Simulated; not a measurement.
# GaSb (F-43m) at temperature and pressure

How does compression alter the response of GaSb to heat?

Program: an electronic-structure code. Level of theory: DFT RPBE, scalar-relativistic, plane waves, PAW. Results are calculated unless marked as measured.

Report form: the programs' logs are mostly left out.

The database entry behind the starting cell differs from later determinations by our own check (about 0.4 % long), so it need not match the best structure at ambient conditions.

## Step 1: The structure

Symmetry: F-43m, No. 216, cubic system. Conventional cell: a = 6.118 Å, b = 6.118 Å, c = 6.118 Å, α = 90.00°, β = 90.00°, γ = 90.00°. Ga has 4 Sb at 2.65 Å nearest. Sb has 4 Ga at 2.65 Å nearest. Farther neighbours are not listed.

## Step 2: A first coarse run

A cheap single point shows whether the cell is a metal or an insulator and how far it is from rest; that sets the k-mesh and the occupations of what follows.

Input file input.yaml:

```yaml
crystal:
  lattice:
    - [0.0, 3.059, 3.059]
    - [3.059, 0.0, 3.059]
    - [3.059, 3.059, 0.0]
  atoms:
    - { symbol: Ga, position: [0.0, 0.0, 0.0] }
    - { symbol: Sb, position: [0.25, 0.25, 0.25] }
kpoints:
  mp_grid: { grid: [6, 6, 6] }
hamiltonian:
  xc: rpbe
scf:
  occupations: { method: gaussian, width: 0.1 }
  lower_state_search: "off"
output:
  forces: true
  stress: true
  eigenvalues: true
```

Run with:

```
$ dft run input.yaml --threads 8 --pin off --max-ram 16384MiB --backend cpu --events-out ev --progress --plain --runs-dir out
```

Wall time 1 s (8 threads of Arm Neoverse V1, shared host); peak memory 0.37 GiB; 2.8 s of CPU time.

Numbers from this step:

| Item | Value |
| --- | --- |
| pressure | 3.922 GPa |
| volume per atom | 28.62 Å³/atom |
| gap on the k-mesh | 0.1320 eV |

The start is under 3.9 GPa at this level and looks like an insulator or semiconductor on this mesh.

## Step 3: Relaxation

Phonons are second derivatives about a minimum, so cell and atoms are relaxed first, inside the symmetry of the start.

input.yaml, the sections that differ from step 2:

```yaml
kpoints:
  mp_grid: { grid: [10, 10, 10] }
scf:
  occupations: { method: gaussian, width: 0.01 }
  lower_state_search: "off"
output:
  forces: true
  stress: true
  eigenvalues: true
  write_density: true
  write_potential: true
  elf: true
  volumetric_format: npy
relax:
  adjacent_minimum: "off"
  f_tol: 0.005
  max_steps: 80
  cell: { stress_tol: 0.05 }
# crystal, hamiltonian: as in step 2
```

The job ended after 5.1 s (8 threads; peak memory 0.49 GiB; 36 s of CPU time).

The steps of the relaxation:

| step | energy less that of the first step (eV) | largest force component (eV/Å) | pressure (GPa) | volume (Å³) |
| --- | --- | --- | --- | --- |
| 1 | 0.0000 | 0.0000 | 3.89 | 57.25 |
| 2 | -0.0504 | 0.0000 | -0.69 | 63.19 |
| 3 | -0.0531 | 0.0000 | -0.10 | 62.21 |
| 4 | -0.0532 | 0.0000 | -0.01 | 62.07 |
| 5* | -0.0541 | 0.0000 | -0.02 | 62.07 |

Relaxation steps marked * repeat the geometry before them on a plane-wave basis chosen anew for their cell, so energy and pressure can jump there.

Forces are held to the 24 operations that the run works with; a distortion that breaks them can't arise in this run.

| conventional cell, symmetrised | before | after | change |
| --- | --- | --- | --- |
| a (Å) | 6.118 | 6.285 | +2.7 % |
| b (Å) | 6.118 | 6.285 | +2.7 % |
| c (Å) | 6.118 | 6.285 | +2.7 % |
| volume (Å³/atom) | 28.62 | 31.03 | +8.4 % |

Final coordinates:

```xyz
2
Lattice="0.0000 3.1425 3.1425 3.1425 0.0000 3.1425 3.1425 3.1425 0.0000" Properties=species:S:1:pos:R:3 pbc="T T T"
Ga    0.0000    0.0000    0.0000
Sb    1.5712    1.5712    1.5712
```

This step gave:

```yaml
pressure: -0.01601 GPa
volume_per_atom: 31.03 Å³/atom
gap_on_the_k_mesh: 0 eV
```

ELF in the ac plane of a cell with a along [110], b along [-110] and c along [001] of the cube at fractional y = 0.000, with atoms of Ga and Sb within 0.2 Å of it. It is the smooth field of the valence electrons, not physical close to the nuclei.

Values, 9 rows by 16 columns, each cell a mean:
```
0.13 0.32 0.60 0.49 0.46 0.60 0.42 0.16 0.13 0.32 0.60 0.49 0.46 0.60 0.42 0.16
0.33 0.58 0.47 0.16 0.11 0.37 0.61 0.38 0.33 0.58 0.47 0.16 0.11 0.37 0.61 0.38
0.21 0.47 0.37 0.10 0.05 0.30 0.49 0.28 0.21 0.47 0.37 0.10 0.05 0.30 0.49 0.28
0.05 0.25 0.44 0.39 0.37 0.44 0.33 0.08 0.05 0.25 0.44 0.39 0.37 0.44 0.33 0.08
0.01 0.05 0.19 0.35 0.37 0.25 0.08 0.02 0.01 0.05 0.19 0.35 0.37 0.25 0.08 0.02
0.04 0.03 0.02 0.04 0.05 0.03 0.02 0.04 0.04 0.03 0.02 0.04 0.05 0.03 0.02 0.04
0.21 0.13 0.04 0.01 0.01 0.03 0.10 0.19 0.21 0.13 0.04 0.01 0.01 0.03 0.10 0.19
0.28 0.27 0.16 0.04 0.03 0.11 0.25 0.28 0.28 0.27 0.16 0.04 0.03 0.11 0.25 0.28
0.12 0.24 0.34 0.30 0.29 0.35 0.27 0.12 0.12 0.24 0.34 0.30 0.29 0.35 0.27 0.12
```
Columns run along a (8.9 Å), rows up along c (6.3 Å), edges of the conventional cell, whose origin can differ from the input's. Atoms in or near the plane, at fractional coordinates: Ga at (0.50, 0.00), Ga at (0.00, 0.00), Sb at (0.75, 0.75), Sb at (0.25, 0.75).

Valence density in the ac plane of a cell with a along [110], b along [-110] and c along [001] of the cube at fractional y = 0.000, with atoms of Ga and Sb within 0.2 Å of it. It is the smooth field of the valence electrons, not physical close to the nuclei.

Ten steps, logarithmic in the rise over the least value, from '0' (0 e/Å³) to '9' (35 e/Å³), each cell a mean:
```
8521111111258731111111137
4211122211124321112211123
1111245421111111235532111
0011378631100001258752100
0001378731000001258852100
0001245421000000135531000
0000122210000000112211000
0000001000000000001100000
0000000000000000000000000
0000000000000000000000000
0000000000000000000000000
0000000000000000000000000
0000000000000000000000000
0000000000000000000000000
2100000000012110000000011
6310000000146521000000125
9621000001269841000000148
```
Columns run along a (8.9 Å), rows up along c (6.3 Å), edges of the conventional cell, whose origin can differ from the input's. Atoms in or near the plane, at fractional coordinates: Ga at (0.50, 0.00), Ga at (0.00, 0.00), Sb at (0.75, 0.75), Sb at (0.25, 0.75).

Electrostatic potential energy in the ac plane of a cell with a along [110], b along [-110] and c along [001] of the cube at fractional y = 0.000, with atoms of Ga and Sb within 0.2 Å of it. With pseudopotentials it is smooth inside the atoms' cores, unlike the true potential.

Ten even steps from '_' (-20 eV) to '@' (10 eV), each cell a mean:
```
....--##%%%%##%%%%##--......::**%%%%####%%%%**....
..--**##**--::--**##**::..::==####++----++####==::
**##%%**::______::**%%##****####==..____..==####**
%%%%%%++__________++%%%%%%%%%%##::________::##%%%%
@@@@%%++__________++%%@@@@@@@@##::________::##@@@@
@@@@%%**::______::**%%@@@@@@@@%%==________==%%@@@@
@@@@@@%%**--::--**%%@@@@@@@@@@@@##==::::==##@@@@@@
@@@@@@@@%%####%%%%@@@@@@@@@@@@@@@@%%####%%@@@@@@@@
@@@@@@@@@@@@@@@@@@@@@@@@@@@@@@@@@@@@@@@@@@@@@@@@@@
@@@@@@@@@@@@@@@@@@@@@@@@@@@@@@@@@@@@@@@@@@@@@@@@@@
@@@@@@@@@@@@@@@@@@@@@@@@@@@@@@@@@@@@@@@@@@@@@@@@@@
@@@@@@@@@@@@@@@@@@@@@@@@@@@@@@@@@@@@@@@@@@@@@@@@@@
@@@@@@@@@@@@@@@@@@@@@@@@@@@@@@@@@@@@@@@@@@@@@@@@@@
%%%%@@@@@@@@@@@@@@@@@@%%%%%%%%@@@@@@@@@@@@@@@@%%%%
--++##@@@@@@@@@@@@@@##++--==**%%@@@@@@@@@@@@%%**==
....++%%@@@@@@@@@@%%==......--##@@@@@@@@@@@@**::..
....--##@@@@@@@@@@##--........++%%@@@@@@@@%%++....
```
Columns run along a (8.9 Å; values clipped at the 3rd and 97th percentile), rows up along c (6.3 Å), edges of the conventional cell, whose origin can differ from the input's. Atoms in or near the plane, at fractional coordinates: Ga at (0.50, 0.00), Ga at (0.00, 0.00), Sb at (0.75, 0.75), Sb at (0.25, 0.75).

The relaxation ends with a pressure of -0.02 GPa.

## Step 4: A second relaxation

The relaxation is run once more from where the first one ended, as the script does after a large change of volume or of the gap, with mesh and occupations reviewed.

input.yaml, the sections that differ from step 3:

```yaml
crystal:
  lattice:
    - [0.0, 3.1424865923, 3.1424865923]
    - [3.1424865923, 0.0, 3.1424865923]
    - [3.1424865923, 3.1424865923, 0.0]
  atoms:
    - { symbol: Ga, position: [0.0, 0.0, 0.0] }
    - { symbol: Sb, position: [0.25, 0.25, 0.25] }
kpoints:
  mp_grid: { grid: [12, 12, 12] }
scf:
  occupations: { method: gaussian, width: 0.1 }
  lower_state_search: "off"
output:
  forces: true
  stress: true
  eigenvalues: true
# hamiltonian, relax: as in step 3
```

Wall time 3.2 s (8 threads); peak memory 0.52 GiB; 22 s of CPU time.

Little changed from the start: no atom moved by 0.005 Å and no cell edge by 0.1 %.

This step gave:

* pressure: -0.01861 GPa

## Step 5: Relaxing to small residual forces and stress

The thresholds are tightened for a last relaxation ahead of the phonons, and where mesh or smearing change with them the cell follows.

input.yaml, the sections that differ from step 4:

```yaml
scf:
  occupations: { method: methfessel_paxton, width: 0.2 }
  lower_state_search: "off"
relax:
  adjacent_minimum: "off"
  f_tol: 0.001
  max_steps: 60
  cell: { stress_tol: 0.01 }
# crystal, kpoints, hamiltonian, output: as in step 4
```

Wall time 5.1 s (8 threads); peak memory 0.52 GiB; 33 s of CPU time.

Little changed from the start: no atom moved by 0.005 Å and no cell edge by 0.1 %.

This step gave:

```
pressure        : 0.006936 GPa
volume per atom : 31.01 Å³/atom
```

The residual pressure is 0.0069 GPa, small enough for phonons.

## Step 6: A faulty attempt

This input was changed on purpose, to see how the program answers.

Input file input.yaml:

```yaml
crystal:
  lattice:
    - [0.0, 3.1417543317, 3.1417543317]
    - [3.1417543317, 0.0, 3.1417543317]
    - [3.1417543317, 3.1417543317, 0.0]
  atoms:
    - { symbol: Ga, position: [0.0, 0.0, 0.0] }
    - { symbol: Sb, position: [0.25, 0.25, 0.25] }
kpoints:
  mp_grid: { grid: [12, 12, 12] }
hamiltonian:
  xc: rpbe
scf:
  occupations: { method: methfessel_paxton, width: 0.2 }
  lower_state_search: "off"
  max_iter: 80
output:
  eigenvalues: true
phonons:
  supercell: [2, 2, 2]
  qmesh: [4, 4, 4]
  thermal_expansion: {}
```

Elapsed: 0.02 s, on 8 threads; peak memory 0.031 GiB.

The program refused the input before any cycle.

The program's message: “Error: invalid value for `phonons.qmesh`: set beside supercell — each asks for the run's force constants: supercell solves them in one diagonal repeat, and qmesh at the wavevectors of a mesh, each in …”

The fault put into the input: a supercell and a q mesh together.

## Step 7: Relaxation under pressure, pressure 5 GPa

The study at pressure needs a start near its own equilibrium, so the cell is first relaxed to that pressure.

input.yaml, the sections that differ from step 6:

```yaml
scf:
  occupations: { method: methfessel_paxton, width: 0.2 }
  lower_state_search: "off"
output:
  forces: true
  stress: true
  eigenvalues: true
relax:
  adjacent_minimum: "off"
  f_tol: 0.001
  max_steps: 60
  cell: { stress_tol: 0.05, p_target: 5.0 }
# crystal, kpoints, hamiltonian: as in step 6
# phonons: removed
```

It took 7.3 s on 8 threads; peak memory 0.52 GiB; 52 s of CPU time.

Step by step:

| step | energy less that of the first step (eV) | largest force component (eV/Å) | pressure (GPa) | volume (Å³) |
| --- | --- | --- | --- | --- |
| 1 | 0.0000 | 0.0000 | 0.01 | 62.02 |
| 2 | 0.1995 | 0.0000 | 8.65 | 53.39 |
| 3 | 0.0665 | 0.0000 | 4.45 | 56.72 |
| 4 | 0.0804 | 0.0000 | 4.97 | 56.24 |
| 5* | 0.0819 | 0.0000 | 4.97 | 56.24 |

Relaxation steps marked * repeat the geometry before them on a plane-wave basis chosen anew for their cell, so energy and pressure can jump there.

The run keeps the 24 symmetry operations that it works with, so distortions that break them were not tested.

| conventional cell, symmetrised | before | after | change |
| --- | --- | --- | --- |
| a (Å) | 6.284 | 6.082 | -3.2 % |
| b (Å) | 6.284 | 6.082 | -3.2 % |
| c (Å) | 6.284 | 6.082 | -3.2 % |
| volume (Å³/atom) | 31.01 | 28.12 | -9.3 % |

The relaxed structure:

```cif
data_structure
_symmetry_space_group_name_H-M 'P 1'
_symmetry_Int_Tables_number 1
_cell_length_a 4.3006
_cell_length_b 4.3006
_cell_length_c 4.3006
_cell_angle_alpha 60.000
_cell_angle_beta 60.000
_cell_angle_gamma 60.000
_cell_volume 56.24
loop_
_atom_site_label
_atom_site_type_symbol
_atom_site_fract_x
_atom_site_fract_y
_atom_site_fract_z
_atom_site_occupancy
Ga1 Ga 0.00000 0.00000 0.00000 1
Sb2 Sb 0.25000 0.25000 0.25000 1
```

Numbers from this step:

```yaml
pressure: 4.973 GPa
volume_per_atom: 28.12 Å³/atom
gap_on_the_k_mesh: 0.2603 eV
```

The cell shrank by 9.3 % in volume.

## Step 8: Phonons on strained cells

Thermal expansion follows from how the free energy of the vibrations (and of the electrons in a metal) changes with strain, so the program makes strained cells, their phonons and a fit in one run.

Input file input.yaml:

```yaml
crystal:
  lattice:
    - [0.0, 3.0409566861, 3.0409566861]
    - [3.0409566861, 0.0, 3.0409566861]
    - [3.0409566861, 3.0409566861, 0.0]
  atoms:
    - { symbol: Ga, position: [0.0, 0.0, 0.0] }
    - { symbol: Sb, position: [0.25, 0.25, 0.25] }
kpoints:
  mp_grid: { grid: [12, 12, 12] }
hamiltonian:
  xc: rpbe
scf:
  occupations: { method: fixed }
  lower_state_search: "off"
output:
  eigenvalues: true
phonons:
  method: dfpt
  qmesh: [4, 4, 4]
  temperatures: { t_max: 800.0, t_step: 50 }
  thermal_expansion: { pressure: 5.0 }
```

Wall time 32 min (8 threads); peak memory 4.9 GiB; 4.1 h of CPU time.

Numbers from this step:

| Property | Result |
| --- | --- |
| gap on the k-mesh | 0.2613 eV |
| volume expansion coefficient at 298 K | 13.04 1e-6/K |
| C_P at 298 K | 23.74 J/mol-atom/K |
| entropy at 298 K | 38.55 J/mol-atom/K |
| isothermal bulk modulus at 298 K | 60.55 GPa |
| Grüneisen parameter at 298 K | 0.5669 |
| volume at 298 K | 28.24 Å³/atom |
| principal linear expansion coefficients at 298 K | 4.347, 4.347, 4.347 1e-6/K |

Strained cells of the study; zero-point energy where phonons were solved; the pressures are stresses at a fixed cutoff and can carry an offset from the finite basis. Expansion cells, by row:

| cell | \|a\| (Å) | \|b\| (Å) | \|c\| (Å) | V (Å³/atom) | E - E_lowest (meV/atom) | pressure, compression positive (GPa) | gap (eV) | zero-point energy (meV/atom) |
| --- | --- | --- | --- | --- | --- | --- | --- | --- |
| 1 | 4.301 | 4.301 | 4.301 | 28.12 | 22.43 | 4.95 | 0.2613 | - |
| 2 | 4.335 | 4.335 | 4.335 | 28.8 | 4.409 | 3.521 | 0.09056 | - |
| 3 | 4.266 | 4.266 | 4.266 | 27.46 | 46.26 | 6.535 | 0.4352 | - |
| 4 | 4.3 | 4.3 | 4.3 | 28.12 | 22.6 | 4.963 | 0.2627 | 27.53 |
| 5 | 4.322 | 4.322 | 4.322 | 28.54 | 10.63 | 4.05 | 0.1555 | 27.09 |
| 6 | 4.31 | 4.31 | 4.31 | 28.31 | 16.74 | 4.53 | 0.2125 | 27.32 |
| 7 | 4.33 | 4.33 | 4.33 | 28.71 | 6.466 | 3.702 | 0.1129 | 26.91 |
| 8 | 4.258 | 4.258 | 4.258 | 27.29 | 53.46 | 6.975 | 0.4809 | - |
| 9 | 4.279 | 4.279 | 4.279 | 27.7 | 36.85 | 5.937 | 0.3712 | - |
| 10 | 4.346 | 4.346 | 4.346 | 29.01 | 0 | 3.113 | 0.03894 | - |

[end of part 1 of 2]

[Logs are printed without paths, hosts, clocks, repeated set-up lines and the standing remarks that a program may print on its own settings, such as how far it seeks lower states.]

[Hosts, paths, dates, database ids (printed as entryN), source tags and the programs' standing remarks are cut or masked in the printed files.]

[A step with changed settings may run another functional than the one named; its input shows which.]

[Pressures of single members of a volume series are the stress at the run's cutoff; with an incomplete basis they can lie off −dE/dV of the same runs, and they are not shown converged.]
